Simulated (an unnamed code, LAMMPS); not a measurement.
## Aqueous N(CH3)4+ and OH-, 1.5 mol of salt per kg of water at 300 K (127 atoms): cheaper and dearer calculations compared

One fixed geometry of aqueous N(CH3)4+ and OH-, 1.5 mol of salt per kg of water at 300 K (127 atoms) is solved on a ladder of settings. A setting counts as converged where the r.m.s. difference of forces stays under 1 % of the r.m.s. force.

Program: the unnamed code. Level of theory: Kohn-Sham DFT, PBE+D3(BJ), PAW (set soft_2), plane waves. Results are calculated unless marked as measured.

### Step 1. The structure

The cell holds 127 atoms: 4 C, 1 N, 85 H and 37 O. Its edges and angles: a = 10.699 Å, b = 10.699 Å, c = 10.699 Å, α = 90.0°, β = 90.0°, γ = 90.0°. 36 H2O, 1 N(CH3)4+, 1 OH- placed at random, at 1 g/cm³; overlaps pushed apart, then 10 ps at 420 K with MMFF94 bonds, angles, torsions, charges and radii (Halgren, J. Comput. Chem. 17, 490 (1996)) in harmonic and 12-6 forms; SPC/E water (Berendsen, Grigera and Straatsma, J. Phys. Chem. 91, 6269 (1987)). Snapshot after 20 ps at 300 K and fixed volume.

Before any run, some limits are plain. The network of contacts between molecules at the start is that of the classical potential that made the cell, and needn't be the one that DFT or experiment would give. The density was typed from a rule of thumb and may lie off the real one at this temperature. Sampling is at Γ alone, for a cell whose shortest periodic width is 11 Å.

### Step 2. Making the structure

A classical potential makes the cell.

This step: classical MD, MMFF94 bonds, angles, torsions, charges and radii (Halgren, J. Comput. Chem. 17, 490 (1996)) in harmonic and 12-6 forms; SPC/E water (Berendsen, Grigera and Straatsma, J. Phys. Chem. 91, 6269 (1987)) (LAMMPS 22 Jul 2025 - Update 4).

in.lmp reads:

```
# aqueous N(CH3)4+ and OH-, 1.5 mol of salt per kg of water
units real
atom_style full
boundary p p p
bond_style harmonic
angle_style harmonic
dihedral_style opls
improper_style harmonic
special_bonds lj 0 0 0.5 coul 0 0 0.75
read_data data.lmp
neigh_modify delay 0 every 1 check yes one 4000
comm_modify cutoff 12.0
timestep 0.5
thermo_style custom step time temp pe press density
thermo_modify norm yes
# push overlapping molecules apart
pair_style soft 2.6
pair_coeff * * 0.0
variable a equal ramp(1,60)
fix ad all adapt 1 pair soft a * * v_a
velocity all create 420 349672 mom yes dist gaussian
fix lim all nve/limit 0.03
fix lan all langevin 420 420 50 349673 zero yes
thermo 1000
run 3000 post no
unfix ad
pair_style lj/cut/coul/long 9.0
pair_modify mix arithmetic tail yes
pair_coeff 1 1 0.0678 3.3680   # C
pair_coeff 2 2 0.0721 3.3270   # N
pair_coeff 3 3 0.0216 2.5400   # H
pair_coeff 4 4 0.1553 3.1660   # O
pair_coeff 5 5 0.0000 1.0000   # H
pair_coeff 6 6 0.0763 3.6820   # O
# [... 20 lines left out ...]
compute msd all msd com yes
thermo 5000
fix md all nvt temp 300 300 100
run 20000 post no
print "== T300: mean square displacement over the hold $(c_msd[4]:%.2f) A^2"
unfix md
uncompute msd
write_dump all custom T300.dump id type xs ys zs modify sort id
```

Started as:

```
$ lmp -in in.lmp -log none -nocite
```

Numbers of over 12 decimals in the logs are rounded to 6 here.

Output:

```text
LAMMPS (22 Jul 2025 - Update 4)
Reading data file ...
  orthogonal box = (0 0 0) to (10.69876 10.69876 10.69876)
  127 atoms
  orthogonal box = (0 0 0) to (10.69876 10.69876 10.69876)
  89 bonds
  66 angles
  36 dihedrals
   Step          Time           Temp          PotEng         Press         Density
         0   0              420            0.25571925     7212.3728      1.0029997
      1000   500            362.05165      1.0863731      32124.646      1.0029997
      2000   1000           392.74471      1.0431319      39223.844      1.0029997
      3000   1500           409.66606      0.99137832     48834.613      1.0029997
PPPM initialization ...
  G vector (1/distance) = 0.31716665
  grid = 8 8 8
  estimated relative force accuracy = 2.9101723e-05
   Step          Time           Temp          PotEng         Press         Density
      3000   1500           409.66606      0.51538955     30961.942      1.0029997
      3100   1550           409.66606     -4.6581912     -5075.2308      1.0029997
      3200   1600           409.66606     -4.98762       -3138.3152      1.0029997
      3300   1650           409.66606     -5.1012475     -2545.2532      1.0029997
Minimization stats:
  Stopping criterion = max iterations
  Energy initial, next-to-last, final =
      0.51538955235896  -5.10041243133698  -5.10124751952483
  Force two-norm initial, final = 585.41732 13.581424
  Iterations, force evaluations = 300 597
   Step          Time           Temp          PotEng         Press         Density
         0   0              420           -5.1012475     -2400.3749      1.0029997
      1000   500            438.40578     -3.8193008     -775.42489      1.0029997
      2000   1000           378.22071     -3.7260254      13763.861      1.0029997
   Step          Time           Temp          PotEng         Press         Density
      2000   1000           529.50899     -4.1353377      1521.7398      1.0029997
[... 5 lines left out ...]
   Step          Time           Temp          PotEng         Press         Density
[... 4 lines left out ...]
   Step          Time           Temp          PotEng         Press         Density
[... 2 lines left out ...]
     25000   24000          291.2633      -4.2245578      2412.4222      1.0029997
     30000   29000          304.1253      -4.4326204     -1035.1237      1.0029997
     35000   34000          265.94525     -4.3283145     -19.081358      1.0029997
     37000   36000          247.98136     -4.3074943     -3293.4054      1.0029997
== T300: mean square displacement over the hold 14.12 A^2
```

The input also reads data.lmp (atoms, bonds and types; not printed here).

### Step 3. Plane-wave single point

The first run fixes the reference, at a cutoff of 420 eV.

input.yaml reads:

```yaml
crystal:
  lattice:
    - [10.69876, 0.0, 0.0]
    - [0.0, 10.69876, 0.0]
    - [0.0, 0.0, 10.69876]
  atoms:
    - { symbol: C, position: [0.77499, 0.09284, 0.09917] }
    - { symbol: "N", position: [0.80806, 0.01465, 0.98054] }
    - { symbol: C, position: [0.92286, 0.93256, 0.00266] }
    - { symbol: C, position: [0.69791, 0.93186, 0.95438] }
    - { symbol: C, position: [0.82606, 0.1024, 0.87827] }
    - { symbol: H, position: [0.69969, 0.15317, 0.06877] }
    - { symbol: H, position: [0.8652, 0.14015, 0.11926] }
    - { symbol: H, position: [0.75262, 0.02649, 0.17541] }
    - { symbol: H, position: [0.8954, 0.86521, 0.08127] }
    - { symbol: H, position: [0.9485, 0.87385, 0.92582] }
    - { symbol: H, position: [0.00082, 0.99696, 0.03241] }
    - { symbol: H, position: [0.6118, 0.98175, 0.9436] }
    - { symbol: H, position: [0.71578, 0.87235, 0.86993] }
    - { symbol: H, position: [0.67908, 0.86752, 0.03054] }
    - { symbol: H, position: [0.74176, 0.13736, 0.83802] }
    - { symbol: H, position: [0.87996, 0.0531, 0.80744] }
    - { symbol: H, position: [0.87325, 0.18568, 0.91771] }
    - { symbol: O, position: [0.11849, 0.70736, 0.14511] }
    - { symbol: H, position: [0.13135, 0.74464, 0.06036] }
    - { symbol: H, position: [0.10288, 0.61559, 0.13673] }
    - { symbol: O, position: [0.66768, 0.45592, 0.5073] }
    - { symbol: H, position: [0.62733, 0.37507, 0.53121] }
    - { symbol: H, position: [0.67546, 0.5104, 0.58285] }
    - { symbol: O, position: [0.17199, 0.46573, 0.42783] }
    - { symbol: H, position: [0.19273, 0.54802, 0.38865] }
    - { symbol: H, position: [0.0874, 0.47047, 0.46731] }
    - { symbol: O, position: [0.88566, 0.40506, 0.24519] }
    - { symbol: H, position: [0.91142, 0.45452, 0.3202] }
    - { symbol: H, position: [0.79937, 0.43012, 0.21948] }
    - { symbol: O, position: [0.35916, 0.42683, 0.14757] }
    - { symbol: H, position: [0.26893, 0.42882, 0.17188] }
    - { symbol: H, position: [0.37569, 0.3511, 0.09534] }
    [... 89 atom lines left out ...]
    - { symbol: H, position: [0.77215, 0.62474, 0.05447] }
    - { symbol: O, position: [0.05116, 0.63162, 0.71203] }
    - { symbol: H, position: [0.97152, 0.67115, 0.68319] }
    - { symbol: H, position: [0.03219, 0.5501, 0.75363] }
    - { symbol: O, position: [0.04909, 0.40047, 0.85003] }
    - { symbol: H, position: [0.99102, 0.34431, 0.88784] }
kpoints:
  mp_grid: { grid: [1, 1, 1] }
hamiltonian:
  xc: pbe
  dispersion: d3bj
scf:
  occupations: { method: fixed }
output:
  forces: true
  stress: true
  populations: true
  dos:
    method: { smearing: { sigma: 0.1 } }
    de: 0.1
    projected: { site_lists: { C: [C], H: [H], "N": ["N"], O: [O] } }
  eigenvalues: true
  write_density: true
  write_potential: true
  volumetric_format: npy
  elf: true
```

Started as:

```
$ dft run input.yaml --threads 4 --pin off --max-ram 8192MiB --backend cpu --events-out ev --progress --plain --runs-dir out
```

Output:

```text
Engine: dft, aarch64-unknown-linux-gnu
Pseudopotentials: kind: paw
Pseudopotential: C, paw, valence charge 4, recommended cutoff 420 eV (normal), C.paw
Pseudopotential: N, paw, valence charge 5, recommended cutoff 420 eV (normal), N.paw
Pseudopotential: H, paw, valence charge 1, recommended cutoff 420 eV (normal), H.paw
Pseudopotential: O, paw, valence charge 6, recommended cutoff 420 eV (normal), O.paw
Functional definition: PBE
  parameter kappa = 0.804
  parameter beta = 0.066725
  exchange = pbe_x(kappa = kappa, mu = beta*pi^2/3)
  correlation = pbe_c(beta = beta)
Crystal: 127 atoms, lattice volume = 1224.617 Å³
Basis set: ecut = 420 eV, 23847 PW (Γ), exchange–correlation on 144×144×144 points (8 copies of the dense FFT grid, shifted against one another)
Bands: 291, of which v1, the nominal top of the filled ones, is band 164 counted from 1 (163 counted from 0)
Symmetry: 1 space group operations
Space group: P1 (ITA 1), of the structure as read, at distance tolerance 1.1e-4 Å
k-points: 1
Non-local potential: C, projectors of the file, l = 0: 2, l = 1: 2, l = 2: 1
Non-local potential: N, projectors of the file, l = 0: 2, l = 1: 2, l = 2: 1
Non-local potential: H, projectors of the file, l = 0: 2, l = 1: 1
Non-local potential: O, projectors of the file, l = 0: 2, l = 1: 2, l = 2: 1
PAW form: soft (Blöchl's): semilocal exchange-correlation on the pseudo side does not see the compensation charge
PAW one-centre angular grid: C, 110 points (default); XC on 64 Gauss nodes
PAW one-centre angular grid: N, 110 points (default); XC on 64 Gauss nodes
PAW one-centre angular grid: H, 110 points (default); XC on 64 Gauss nodes
PAW one-centre angular grid: O, 110 points (default); XC on 64 Gauss nodes
Initial density: superposition of atomic densities (neutral atoms: chi_scale 0, normalization atom), corrected by the library's trained network
Initial wavefunctions: pseudopotential atomic-orbital guess
Functional: x = pbe(κ = 0.804, μ = 0.219515), c = pbe(β = 0.066725)
SCF iter   1: F=—  HF=-23752.476929 eV  |F-HF|=—  |Δ(HF+E_count)|=         —  Δρ=3.34e-3  dr2=1.56e-1  ethr=1.77e-3  ⟨swp⟩=5.0  Hψ=996  notcnv=0  defer=125
preconditioner: auto → Resta (q_TF=auto, 2.190 Å⁻¹)  ε∞=2.2  [insulator: Δε(μ)=3.923 eV  Ē_g=17.612 eV  n_scr=202 (ndim 8)  ℏωp=19.2 eV  f_vac=0.252  ε∞_Penn≈2.2]
SCF iter   2: F=—  HF=-23752.420319 eV  |F-HF|=—  |Δ(HF+E_count)|=   5.66e-2  Δρ=1.47e-3  dr2=3.12e-2  ethr=4.76e-5  ⟨swp⟩=2.0  Hψ=495  notcnv=0  defer=125
SCF iter   3: F=—  HF=-23752.400334 eV  |F-HF|=—  |Δ(HF+E_count)|=   2.00e-2  Δρ=6.73e-4  dr2=7.65e-3  ethr=9.52e-6  ⟨swp⟩=3.0  Hψ=331  notcnv=0  defer=125
SCF iter   4: F=—  HF=-23752.398717 eV  |F-HF|=—  |Δ(HF+E_count)|=   1.62e-3  Δρ=2.17e-4  dr2=6.65e-4  ethr=2.33e-6  ⟨swp⟩=3.0  Hψ=331  notcnv=0  defer=125
SCF iter   5: F=—  HF=-23752.398751 eV  |F-HF|=—  |Δ(HF+E_count)|=   3.44e-5  Δρ=1.27e-4  dr2=1.72e-4  ethr=2.03e-7  ⟨swp⟩=2.0  Hψ=300  notcnv=0  defer=125
SCF iter   6: F=—  HF=-23752.398725 eV  |F-HF|=—  |Δ(HF+E_count)|=   2.58e-5  Δρ=4.58e-5  dr2=2.16e-5  ethr=5.25e-8  ⟨swp⟩=3.0  Hψ=294  notcnv=0  defer=125
SCF iter   7: F=—  HF=-23752.400017 eV  |F-HF|=—  |Δ(HF+E_count)|=   1.29e-3  Δρ=1.47e-5  dr2=2.04e-6  ethr=6.60e-9  ⟨swp⟩=2.0  Hψ=415  notcnv=0  defer=124
SCF iter   8: F=—  HF=-23752.400018 eV  |F-HF|=—  |Δ(HF+E_count)|=   8.26e-7  Δρ=6.47e-6  dr2=4.28e-7  ethr=6.21e-10  ⟨swp⟩=2.0  Hψ=331  notcnv=0  defer=124
SCF iter   9: F=-23752.400018 eV  HF=-23752.400018 eV  |F-HF|=1.13e-8  |Δ(HF+E_count)|=   5.67e-8  Δρ=1.66e-6  dr2=2.78e-8  ethr=3.05e-11  ⟨swp⟩=23.0  Hψ=2648  notcnv=0
SCF 1 converged in 9 iterations: F = -23752.400018 eV  dr2 = 2.78e-8
  greatest PAW one-centre occupation: 0.865 electrons in one spin orbital (limit 2), on the O atom at site 77 (counted from 0), in its partial waves of l = 0
WARN: The input density's exchange-correlation potential varies sharply where the density is thin. Do not read a vacuum level from v_tot or v_xc, or from such a field of the output density. On a cell that repeats whose density bears no net charge and no dipole along the vacuum's axis use v_es (v_loc + v_h of the components); [...]
SCF converged after 9 iterations
Free energy (F): -23752.400018 eV
Harris-Foulkes:  -23752.400018 eV  (|F-HF|=1.13e-8)
Internal energy: -23752.400018 eV  (E = F + TS)
E sigma→0 (E₀):  -23752.400018 eV
Fermi energy:    -1.729465 eV
--- Per-component energies (eV) ---
  E_band       = -3061.109220
  E_kinetic    = 8118.040562
  E_local      = -25199.215445  (includes V_loc(G=0)·N_el)
  E_nonlocal   = 2075.637362
  E_hartree    = 9062.046808
  E_xc         = -3709.706978
  E_vxc        = -4733.889584  (∫ρ·V_xc dr)
  E_paw        = -6437.751197  (= ΣΔE_a)
  E_vpaw       = -1445.773833  (= ΣTr[D̂ρ^β])
  E_aug_tail   = -0.008412  (compensation charges beyond the density's cutoff)
  E_ewald      = -7656.833233
  E_disp       = -4.609484  (pairwise vdW)
  E_smearing   = -0.000000  (= −TS)
  E_closure    = 0.000000  (closes the sum)
  Σ components = -23752.400018   (vs F -23752.400018, Δ=0.00e0)
--- Forces (eV/Å), atoms counted from 1 ---
  atom   1  C      1.72256870    -1.36779702    -0.59002712
  atom   2  N     -1.28419410    -0.93190883     1.32360948
  atom   3  C     -0.46007105     0.52228647     2.65601974
  atom   4  C      0.34870885    -1.63837079    -0.79897459
  atom   5  C      1.39811356     0.65548437    -0.27937500
  atom   6  H     -0.27820010     0.28686848     0.36803227
  atom   7  H     -0.69585560     0.18266382     0.18180370
  atom   8  H     -0.16752860     0.48192014    -0.46553266
  atom   9  H      0.51936230     1.09536982    -0.79808051
  atom  10  H     -0.09326372     0.08895985    -1.00642426
  atom  11  H     -0.63359421    -0.81834408    -0.37683379
  atom  12  H     -0.37857469     0.87032506    -0.27419940
  atom  13  H     -0.03049548     0.77300884     0.45940892
  atom  14  H      0.39433669    -0.06459735     0.50842204
[...]
atom 126  O      0.55903493     0.66600872    -0.07247850
  atom 127  H     -0.60728312    -0.59828349     0.23213246
  max |Σ_I F_I| component: 6.51e-5 eV/Å
--- Stress (GPa, compression-positive) ---
       -2.433059       0.435372       0.119210
        0.435373      -2.386384      -0.162097
        0.119210      -0.162097      -2.101995
  P = ⅓ Tr σ = -2.3071 GPa (-23.071 kbar)
--- Band table (eV) ---
  k-point 0: bands = ["-21.6371", "-21.5519", "-21.4709", "-21.4007", [... 275 levels ...], "10.9902", "11.0636", "11.1096", "11.1922", "11.2077", "11.2206", "11.2641", "11.3289", "11.3511", "11.4625", "11.5289", "11.5534"]
--- Löwdin populations: 127 sites ---
  site symbol       q [e]
     0      C      4.3158
     1      N      4.8516
     2      C      4.3314
[...]
126      H      0.6547
  spilling = 0.011383 (of n_electrons = 328.000000)
```

Wall time 12 s (4 threads of Arm Neoverse V2, shared host); peak memory 1.3 GiB; 44 s of CPU time.

The column dr2 measures how far the density is from self-consistency, as an energy; F and HF (Harris–Foulkes) agree once it is small.

The program notes that the exchange-correlation potential is rough where the density is thin.

Numbers from this run:

```
free energy                                      : -23752.4000 eV
free energy per atom                             : -187.0268 eV/atom
SCF cycles                                       : 9
pressure                                         : -2.307 GPa
r.m.s. force component                           : 0.5413 eV/Å
longest force                                    : 2.746 eV/Å
Fermi energy                                     : -1.729 eV
gap (highest filled to lowest empty level) : 3.873 eV
spilling of the projection                       : 0.01138
```

The r.m.s. force component of 0.54 eV/Å and the pressure of -2.3 GPa set the scale for the differences below.

### Step 4. Support functions low

The cell is solved in localised support functions.

This step: Kohn-Sham DFT, PBE+D3(BJ), PAW (set soft_2), localised support functions (low) (unnamed code).

input.yaml, the sections that differ from step 3:

```yaml
scf:
  occupations: { method: fixed }
  eigensolver: { kind: { support_functions: { accuracy: low } } }
  max_iter: 150
output:
  forces: true
  stress: true
  populations: true
  dos:
    method: { smearing: { sigma: 0.15 } }
    de: 0.1
    projected: { site_lists: { C: [C], H: [H], "N": ["N"], O: [O] } }
  eigenvalues: true
# crystal, kpoints, hamiltonian: as in step 3
```

Output:

```text
Warning: scf.eigensolver.kind.support_functions: disabling space-group detection — the functions' gradient is summed over unrotated k-points, so no spatial operation reduces the k-mesh or symmetrises the density; time reversal is kept, so that k and −k are solved as one point where they differ and the mesh holds both, and exact exchange and, on two spinor components, a DFT+U term hold to it where the run has them: [...]
settings of this run that can trade accuracy for cost: scf.eigensolver.kind.support_functions; scf.eigensolver.kind.support_functions.accuracy: low [...]
[...]
Crystal: 127 atoms, lattice volume = 1224.617 Å³
Basis set: ecut = 420 eV, 23847 PW (Γ), exchange–correlation on 150×150×150 points (8 copies of the dense FFT grid, shifted against one another)
Bands: 197, of which v1, the nominal top of the filled ones, is band 164 counted from 1 (163 counted from 0)
Symmetry: 1 space group operations
k-points: 1
[...]
SCF iter   1: F=—  HF=-23755.462019 eV  |F-HF|=—  |Δ(HF+E_count)|=         —  Δρ=1.02e-1  dr2=1.09e2  ethr=1.00e-1
[...]
SCF iter  10: F=—  HF=-23753.097915 eV  |F-HF|=—  |Δ(HF+E_count)|=   2.92e-3  Δρ=8.30e-5  dr2=7.95e-5  ethr=1.10e-7  κ⁻¹=3.9e-6(r=7)
SCF iter  11: F=-23753.099931 eV  HF=-23753.099932 eV  |F-HF|=1.77e-6  |Δ(HF+E_count)|=   2.02e-3  Δρ=2.26e-5  dr2=9.39e-6  ethr=2.42e-8
SCF 1 converged in 11 iterations: F = -23753.116747 eV  dr2 = 9.39e-6
[...]
output.dos: on the support functions the solved levels are converged up to 7.255 eV from the Fermi level, so that the curves end at 6.443 eV, below the run's highest bands: a larger scf.n_extra_bands or scf.max_iter (beside forces or a stress its default or more) can extend them
SCF converged after 11 iterations
Stability not checked: this state was not tested for a lower state beside it, because the mixer in use, unlike msr1, does not test its closes by its own steps (another_mixer; see scf.mixing.algorithm and scf.lower_state_search)
Free energy (F): -23753.116747 eV
[...]
Internal energy: -23753.116747 eV  (E = F + TS)
E sigma→0 (E₀):  -23753.116747 eV
Fermi energy:    -1.729311 eV
[...]
Σ components = -23753.116747   (vs F -23753.116747, Δ=0.00e0)
--- Forces (eV/Å), atoms counted from 1 ---
  atom   1  C      1.72133546    -1.36351545    -0.58376325
  atom   2  N     -1.28389715    -0.93095593     1.32264477
  atom   3  C     -0.45275615     0.51574059     2.65742481
  atom   4  C      0.33881310    -1.64496660    -0.80017118
[...]
atom 127  H     -0.58780590    -0.57989658     0.21964786
  max |Σ_I F_I| component: 3.89e-3 eV/Å
--- Stress (GPa, compression-positive) ---
       -2.515360       0.434106       0.127148
        0.434106      -2.449499      -0.160298
        0.127143      -0.160292      -2.183811
  P = ⅓ Tr σ = -2.3829 GPa (-23.829 kbar)
--- Band table (eV) ---
[...]
--- Löwdin populations: 127 sites ---
  site symbol       q [e]
     0      C      4.3157
     1      N      4.8514
     2      C      4.3313
[...]
126      H      0.6548
  spilling = 0.011405 (of n_electrons = 328.000000)
[...]
```

The job ended after 70 s (4 threads; peak memory 2.2 GiB; 4.5 min of CPU time).

The program notes that the band table was not solved further than the SCF left it and it switched symmetry off.

Keys that differ from the reference: support_functions.accuracy = "low" and scf.max_iter = 150.

Forces differ from the reference by 12 meV/Å r.m.s., 2.2 % of their size, over a tolerance of 1 %; the energy by -5.6 meV/atom and the pressure by -0.076 GPa. It took 70 s and 11 cycles; the reference's time can't be set against it, since the two runs asked for unlike analyses.

(Continued in part 2 of 3.)

[Logs are printed without paths, hosts, clocks, repeated set-up lines and the standing remarks that a program may print on its own settings, such as how far it seeks lower states.]

[Hosts, paths, dates, database ids (printed as entryN), source tags and the programs' standing remarks are cut or masked in the printed files.]

[The MMFF94 radii named for the starting cell were scaled by 0.96; in molecules described by MMFF94, hydrogen bound to N, O or S took a small fixed 12-6 site in their place.]
